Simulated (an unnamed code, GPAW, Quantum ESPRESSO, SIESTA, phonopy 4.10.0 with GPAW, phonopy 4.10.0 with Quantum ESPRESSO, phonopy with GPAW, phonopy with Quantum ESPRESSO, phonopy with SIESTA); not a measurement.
**BaTiO3 (P4mm): modes at Γ in several programs**

Wanted: relaxed cell and Γ modes of BaTiO3 (P4mm), from more than one program.

Calculated with Quantum ESPRESSO 7.5; DFT LDA, scalar-relativistic, plane waves, JTH PAW pseudopotentials (first level).

This is a report of a sequence of runs, with most program output left out.

The database entry behind the starting cell differs from later determinations by our own check (c/a about 0.6 % short), so it need not match the best structure at ambient conditions.

### 1. Starting point

The structure is tetragonal, space group P4mm (No. 99). The conventional cell has a = 4.000 Å, b = 4.000 Å, c = 4.018 Å, α = 90.00°, β = 90.00°, γ = 90.00°. Nearest to Ba lie 12 O at 2.79 to 2.88 Å. Nearest to Ti lie 6 O at 1.89 to 2.13 Å. Nearest to O lie 2 Ti at 1.89 to 2.13 Å and 4 Ba at 2.83 Å. Nearest to O lie 2 Ti at 2.00 Å and 4 Ba at 2.79 to 2.88 Å. Farther neighbours and most contacts between anions are not listed.

### 2. A first look

A cheap run with smearing and empty bands tells whether the crystal has a gap, which sets the smearing width and the k meshes later on.

This step: DFT LDA, scalar-relativistic, plane waves, PAW; PAW set soft_1 (unnamed code).

input.yaml reads:

```yaml
crystal:
  lattice:
    - [3.9998, 0.0, 0.0]
    - [0.0, 3.9998, 0.0]
    - [0.0, 0.0, 4.018]
  atoms:
    - { symbol: Ba, position: [0.0, 0.0, 0.0] }
    - { symbol: Ti, position: [0.5, 0.5, 0.49] }
    - { symbol: O, position: [0.5, 0.5, 0.019] }
    - { symbol: O, position: [0.5, 0.0, 0.517] }
    - { symbol: O, position: [0.0, 0.5, 0.517] }
kpoints:
  mp_grid: { grid: [4, 4, 4] }
hamiltonian:
  xc: lda
  pseudopotentials: { kind: paw, paw: { folder: soft_1 }, xc_functional: pbe }
scf:
  occupations: { method: gaussian, width: 0.1 }
output:
  forces: true
  stress: true
  eigenvalues: true
```

Run with:

```console
> dft run input.yaml --threads 4 --pin off --max-ram 9216MiB --backend cpu --events-out ev --progress --plain --runs-dir out
```

It took 1.5 s on 4 threads of Intel Xeon at 2.70GHz, shared host; peak memory 0.39 GiB; 4.3 s of CPU time.

Worked out from the results:

| Property | Result |
| --- | --- |
| pressure | -8.508 GPa |
| gap on the k-mesh | 1.745 eV |
| volume per atom | 12.86 Å³ |

A gap of 1.7 eV opens on this mesh, so the crystal is taken as an insulator; the start stands at -8.5 GPa.

### 3. Relaxing the cell, Quantum ESPRESSO LDA

A level has its own equilibrium cell, which is sought here; levels that aren't relaxed below take the first one's cell. Plane waves with JTH PAW potentials: the basis doesn't move with the atoms and converges with the cutoff.

This step: DFT LDA, scalar-relativistic, plane waves, JTH PAW pseudopotentials (Quantum ESPRESSO 7.5).

relax.py reads:

```python
import os
import numpy as np
from ase.io import read, write
from ase.calculators.espresso import Espresso, EspressoProfile
from ase.constraints import FixSymmetry
from ase.optimize import BFGS
from ase.filters import FrechetCellFilter

def calculator(label):
    return Espresso(profile=EspressoProfile(command='mpirun -n 4 pw.x -nk 4', pseudo_dir=os.path.abspath('pseudo')), directory=label,
                    pseudopotentials={'Ba': 'Ba.upf', 'Ti': 'Ti.upf', 'O': 'O.upf'}, kpts=(6, 6, 6),
                    input_data=dict(ecutwfc=68.0, ecutrho=340.0, occupations='smearing', smearing='gaussian', degauss=0.002, conv_thr=1e-10,
                                    mixing_beta=0.7, electron_maxstep=200, tprnfor=True, tstress=True, disk_io='none'))

atoms = read('POSCAR')
atoms.set_constraint(FixSymmetry(atoms, symprec=1e-3))
atoms.calc = calculator('relax')
opt = BFGS(FrechetCellFilter(atoms), trajectory='relax.traj')
if not opt.run(fmax=0.002, steps=80):
    raise RuntimeError('relaxation not converged')
print('cell', atoms.cell.cellpar().round(4), 'volume per atom', round(atoms.get_volume() / len(atoms), 4))
```

POSCAR reads:

```
Ba Ti O 
 1.0000000000000000
     3.9998000000000000    0.0000000000000000    0.0000000000000000
     0.0000000000000000    3.9998000000000000    0.0000000000000000
     0.0000000000000000    0.0000000000000000    4.0179999999999998
 Ba  Ti  O  
   1   1   3
Direct
  0.0000000000000000  0.0000000000000000  0.0000000000000000
  0.5000000000000000  0.5000000000000000  0.4900000000000000
  0.5000000000000000  0.5000000000000000  0.0190000000000000
  0.5000000000000000  0.0000000000000000  0.5170000000000000
  0.0000000000000000  0.5000000000000000  0.5170000000000000
```

Run with:

```console
> python relax.py
```

Step by step:

```
step  energy less that of the first step (eV)  largest force (eV/Å)  volume (Å³)
   1                                   0.0000                0.4090        64.28
   2                                  -0.0167                0.3199        63.96
   3                                  -0.0558                0.3848        62.04
   4                                  -0.0590                0.2135        62.21
   5                                  -0.0614                0.0965        62.14
   6                                  -0.0631                0.0252        61.85
   7                                  -0.0632                0.0238        61.75
   8                                  -0.0632                0.0198        61.72
   9                                  -0.0632                0.0118        61.71
  10                                  -0.0633                0.0068        61.71
  11                                  -0.0633                0.0068        61.73
  12                                  -0.0633                0.0086        61.75
  13                                  -0.0634                0.0082        61.76
  14                                  -0.0634                0.0096        61.77
  15                                  -0.0634                0.0126        61.79
  16                                  -0.0634                0.0102        61.80
  17                                  -0.0635                0.0038        61.79
  18                                  -0.0634                0.0007        61.79
```

```
conventional cell, symmetrised  before  after  change
                         a (Å)   4.000  3.935  -1.6 %
                         b (Å)   4.000  3.935  -1.6 %
                         c (Å)   4.018  3.990  -0.7 %
              volume (Å³/atom)   12.86  12.36  -3.9 %
```

The atoms that moved most (Å, as changes of fractional coordinates times the final cell):

```
atom     dx     dy      dz  length
  O3  0.000  0.000   0.017   0.017
 Ti2  0.000  0.000  -0.009   0.009
  O4  0.000  0.000  -0.007   0.007
  O5  0.000  0.000  -0.007   0.007
```

Final coordinates:

```cif
data_structure
_symmetry_space_group_name_H-M 'P 1'
_symmetry_Int_Tables_number 1
_cell_length_a 3.9353
_cell_length_b 3.9353
_cell_length_c 3.9898
_cell_angle_alpha 90.000
_cell_angle_beta 90.000
_cell_angle_gamma 90.000
_cell_volume 61.79
loop_
_atom_site_label
_atom_site_type_symbol
_atom_site_fract_x
_atom_site_fract_y
_atom_site_fract_z
_atom_site_occupancy
Ba1 Ba 0.00000 0.00000 0.00119 1
Ti2 Ti 0.50000 0.50000 0.48787 1
O3 O 0.50000 0.50000 0.02325 1
O4 O 0.50000 0.00000 0.51535 1
O5 O 0.00000 0.50000 0.51535 1
```

Worked out from the results:

| Quantity | Value |
| --- | --- |
| volume per atom | 12.36 Å³ |

The cutoff is raised for this step, since the stress converges more slowly than the forces and a low one would shrink the cell.

### 4. Forces on displaced atoms, Quantum ESPRESSO LDA (own cell)

At the zone centre all cells move alike, so single atoms of the unit cell are moved, by 0.02 Å along the few directions that symmetry leaves unlike.

forces.py reads:

```python
import os
import numpy as np
from ase.io import read, write
from ase.calculators.espresso import Espresso, EspressoProfile
from glob import glob

def calculator(label):
    return Espresso(profile=EspressoProfile(command='mpirun -n 4 pw.x -nk 4', pseudo_dir=os.path.abspath('pseudo')), directory=label,
                    pseudopotentials={'Ba': 'Ba.upf', 'Ti': 'Ti.upf', 'O': 'O.upf'}, kpts=(6, 6, 6),
                    input_data=dict(ecutwfc=50.0, ecutrho=250.0, occupations='smearing', smearing='gaussian', degauss=0.002, conv_thr=1e-10,
                                    mixing_beta=0.7, electron_maxstep=200, tprnfor=True, tstress=False, disk_io='none'))

forces = []
for name in sorted(glob('POSCAR-*')):
    atoms = read(name, format='vasp')
    atoms.calc = calculator(name.replace('POSCAR', 'disp'))
    forces.append(atoms.get_forces())
    print(name, 'energy', round(atoms.get_potential_energy(), 6), 'eV  largest force', round(float(abs(forces[-1]).max()), 5), 'eV/A', flush=True)
np.save('forces.npy', np.array(forces))
```

POSCAR reads:

```
Ba Ti O 
 1.0000000000000000
     3.9352866000000000    0.0000000000000000    0.0000000000000000
     0.0000000000000000    3.9352866000000000    0.0000000000000000
     0.0000000000000000    0.0000000000000000    3.9897903000000001
 Ba  Ti  O  
   1   1   3
Direct
  0.0000000000000000  0.0000000000000000  0.0011882000000000
  0.5000000000000000  0.5000000000000000  0.4878666999999999
  0.5000000000000000  0.5000000000000000  0.0232506000000000
  0.5000000000000000  0.0000000000000000  0.5153473000000000
  0.0000000000000000  0.5000000000000000  0.5153473000000000
```

displace.py reads:

```python
import phonopy
from phonopy.interface.calculator import read_crystal_structure, write_supercells_with_displacements

cell, info = read_crystal_structure('POSCAR', interface_mode='vasp')
ph = phonopy.Phonopy(cell, supercell_matrix=[1, 1, 1], primitive_matrix='P')
ph.generate_displacements(distance=0.02)
write_supercells_with_displacements('vasp', ph.supercell, ph.supercells_with_displacements)
ph.save('phonopy_disp.yaml')
print(len(ph.supercells_with_displacements), 'displaced supercells of', len(ph.supercell), 'atoms')
```

Run with:

```console
> python displace.py
> python forces.py
```

The largest force components lie between 0.084 and 0.17 eV/Å. The forces are taken at 50 Ry, well under the cutoff of the relaxation, so they carry a larger basis error.

### 5. Force constants by phonopy, Quantum ESPRESSO LDA (own cell)

Forces over shifts give the constants, symmetry fills in the rest, and the drift of the forces is removed so that the acoustic modes vanish at Γ.

phonons.py reads:

```python
import numpy as np
import phonopy

ph = phonopy.load('phonopy_disp.yaml', produce_fc=False, is_nac=False)
f = np.load('forces.npy')
ph.forces = f - f.mean(axis=1, keepdims=True)
ph.produce_force_constants()
ph.symmetrize_force_constants()
ph.run_qpoints([[0, 0, 0]])
print('THz', np.round(ph.qpoints.frequencies[0], 3))
ph.set_irreps([0, 0, 0], degeneracy_tolerance=0.05)
ph.show_irreps()
```

Run with:

```console
> python phonons.py
```

Worked out from the results:

```
highest optical zone-centre mode (no LO-TO term) : 509.7 cm⁻¹
lowest optical zone-centre mode                  : -101.8 cm⁻¹
```

No LO-TO term; unit eigenvectors of the mass-weighted matrix. Modes at Γ, with each element's share of the kinetic energy (negative means imaginary):

```
mode  frequency (cm⁻¹)  Ba %  Ti %  O %
   1            -101.8     0    47   53
   2            -101.8     0    47   53
   3               0.0    59    21   21
   4               0.0    59    21   21
   5               0.0    59    21   21
   6             180.3    41    22   38
   7             184.3    41    31   28
   8             184.3    41    31   28
   9             278.1     0    58   42
  10             294.8     0     0  100
  11             294.8     0     0  100
  12             295.4     0     0  100
  13             478.5     0     2   98
  14             478.5     0     2   98
  15             509.7     0     0  100
```

Displacements in mode 2 (-101.8 cm⁻¹), the largest set to 1:
```
Ba1  0.01  0.00  0.00
Ti2  0.72 -0.06  0.00
O3  -0.55  0.04  0.00
O4  -0.68  0.08  0.00
O5  -1.00  0.05  0.00
```

Displacements in mode 11 (294.8 cm⁻¹), the largest set to 1:
```
Ba1 -0.01  0.00  0.00
Ti2 -0.02  0.00  0.00
O3   1.00  0.00  0.00
O4  -0.91  0.00  0.00
O5   0.03  0.00  0.00
```

The lowest optical mode at Γ is imaginary, 102i cm⁻¹.

### 6. Relaxing the cell, GPAW LDA

A level has its own equilibrium cell, which is sought here; levels that aren't relaxed below take the first one's cell. Plane waves don't move with the atoms and converge with the cutoff; the PAW setups add fixed atomic parts.

This step: DFT LDA, scalar-relativistic, plane waves, GPAW PAW setups (GPAW 26.7.0).

relax.py reads:

```python
import os
import numpy as np
from ase.io import read, write
from gpaw import GPAW, PW, FermiDirac
from ase.constraints import FixSymmetry
from ase.optimize import BFGS
from ase.filters import FrechetCellFilter

def calculator(label):
    return GPAW(mode=PW(850), xc='LDA', kpts={'size': (6, 6, 6), 'gamma': True}, occupations=FermiDirac(0.01),
                convergence={'forces': 1e-4, 'density': 1e-7}, maxiter=200, txt=label + '.txt')

atoms = read('POSCAR')
atoms.set_constraint(FixSymmetry(atoms, symprec=1e-3))
atoms.calc = calculator('relax')
opt = BFGS(FrechetCellFilter(atoms), trajectory='relax.traj')
if not opt.run(fmax=0.002, steps=80):
    raise RuntimeError('relaxation not converged')
print('cell', atoms.cell.cellpar().round(4), 'volume per atom', round(atoms.get_volume() / len(atoms), 4))
```

POSCAR is that of step 4.

Run with:

```console
> mpirun -n 4 gpaw python relax.py
```

Hardware: 4 MPI ranks.

Little changed from the start: no atom moved by 0.005 Å and no cell edge by 0.1 %.

Numbers from this step:

| Property | Result |
| --- | --- |
| volume per atom | 12.38 Å³ |

Its volume is 0.2 % above that of the first level. The cutoff is raised for this step, since the stress converges more slowly than the forces and a low one would shrink the cell.

### 7. Displaced cells, GPAW LDA (own cell)

forces.py reads:

```python
import os
import numpy as np
from ase.io import read, write
from gpaw import GPAW, PW, FermiDirac
from glob import glob
from ase.parallel import parprint, world

def calculator(label):
    return GPAW(mode=PW(650), xc='LDA', kpts={'size': (6, 6, 6), 'gamma': True}, occupations=FermiDirac(0.01),
                convergence={'forces': 1e-4, 'density': 1e-7}, maxiter=200, txt=label + '.txt')

forces = []
for name in sorted(glob('POSCAR-*')):
    atoms = read(name, format='vasp')
    atoms.calc = calculator(name.replace('POSCAR', 'disp'))
    forces.append(atoms.get_forces())
    parprint(name, 'energy', round(atoms.get_potential_energy(), 6), 'eV  largest force', round(float(abs(forces[-1]).max()), 5), 'eV/A', flush=True)
if world.rank == 0:
    np.save('forces.npy', np.array(forces))
```

POSCAR reads:

```
Ba Ti O 
 1.0000000000000000
     3.9380983999999999    0.0000000000000000    0.0000000000000000
     0.0000000000000000    3.9380983999999999    0.0000000000000000
     0.0000000000000000    0.0000000000000000    3.9908844999999999
 Ba  Ti  O  
   1   1   3
Direct
  0.0000000000000000  0.0000000000000000  0.0011096000000000
  0.5000000000000000  0.5000000000000000  0.4879961000000000
  0.5000000000000000  0.5000000000000000  0.0230453000000000
  0.5000000000000000  0.0000000000000000  0.5154143000000000
  0.0000000000000000  0.5000000000000000  0.5154143000000000
```

displace.py is that of step 4.

Run with:

```console
> python displace.py
> mpirun -n 4 gpaw python forces.py
```

Hardware: 4 MPI ranks.

Worked out from the results:

```yaml
net_force_left_over_by_displaced_cell: 4.90e-4, 4.90e-4, 5.00e-4, 4.90e-4, 3.70e-4, 6.60e-4, 3.20e-4, 6.00e-4 eV/Å
```

The largest force components lie between 0.085 and 0.17 eV/Å. The forces are taken at 650 eV, well under the cutoff of the relaxation, so they carry a larger basis error.

### 8. From forces to phonons, GPAW LDA (own cell)

phonons.py is that of step 5.

Run with:

```console
> python phonons.py
```

Worked out from the results:

* highest optical zone-centre mode (no LO-TO term): 508.6 cm⁻¹
* lowest optical zone-centre mode: -98.54 cm⁻¹

No LO-TO term; unit eigenvectors of the mass-weighted matrix. Modes at Γ, with each element's share of the kinetic energy (negative means imaginary):

```
mode  frequency (cm⁻¹)  Ba %  Ti %  O %
   1             -98.5     0    46   54
   2             -98.5     0    46   54
   3               0.0    59    21   21
   4               0.0    59    21   21
   5               0.0    59    21   21
   6             178.4    41    21   38
   7             182.6    41    32   27
   8             182.6    41    32   27
   9             272.2     1    58   41
  10             292.8     0     0  100
  11             292.8     0     0  100
  12             293.4     0     0  100
  13             479.1     0     2   98
  14             479.1     0     2   98
  15             508.6     0     0  100
```

The highest optical mode goes from 509.7 cm⁻¹ in the first level to 508.6 cm⁻¹, in a cell 0.2 % larger.

### 9. The two compared: Quantum ESPRESSO LDA JTH PAW 50 (own cell) and GPAW LDA 650 (own cell)

Modes are matched by rank at each shared wavevector, so modes of unlike symmetry can be paired where their order differs.

Numbers from this step:

```yaml
root_mean_square_difference: 2.56 cm⁻¹
largest_difference: 5.87 cm⁻¹
```

Mode numbers are those of the first run; the acoustic modes at Γ are left out. Frequencies side by side, by row:

```
q (reciprocal lattice)  mode  Quantum ESPRESSO LDA JTH PAW 50 (own cell) (cm⁻¹)  GPAW LDA 650 (own cell) (cm⁻¹)
                 0 0 0     1                                             -101.8                          -98.54
                 0 0 0     2                                             -101.8                          -98.54
                 0 0 0     6                                              180.3                           178.4
                 0 0 0     7                                              184.3                           182.6
                 0 0 0     8                                              184.3                           182.6
                 0 0 0     9                                              278.1                           272.2
                 0 0 0    10                                              294.8                           292.8
                 0 0 0    11                                              294.8                           292.8
                 0 0 0    12                                              295.4                           293.4
                 0 0 0    13                                              478.5                           479.1
                 0 0 0    14                                              478.5                           479.1
                 0 0 0    15                                              509.7                           508.6
```

The largest difference on the solved modes is 5.9 cm⁻¹, 1.2 % of the first level's highest frequency, between 278 and 272 cm⁻¹ as paired by rank.

(Part 1 of 2 ends here.)

[Host names and launcher messages were left out of these logs when they were recorded.]

[Logs are printed without paths, hosts, clocks, repeated set-up lines and the standing remarks that a program may print on its own settings, such as how far it seeks lower states.]

[Hosts, paths, dates, database ids (printed as entryN), source tags and the programs' standing remarks are cut or masked in the printed files.]
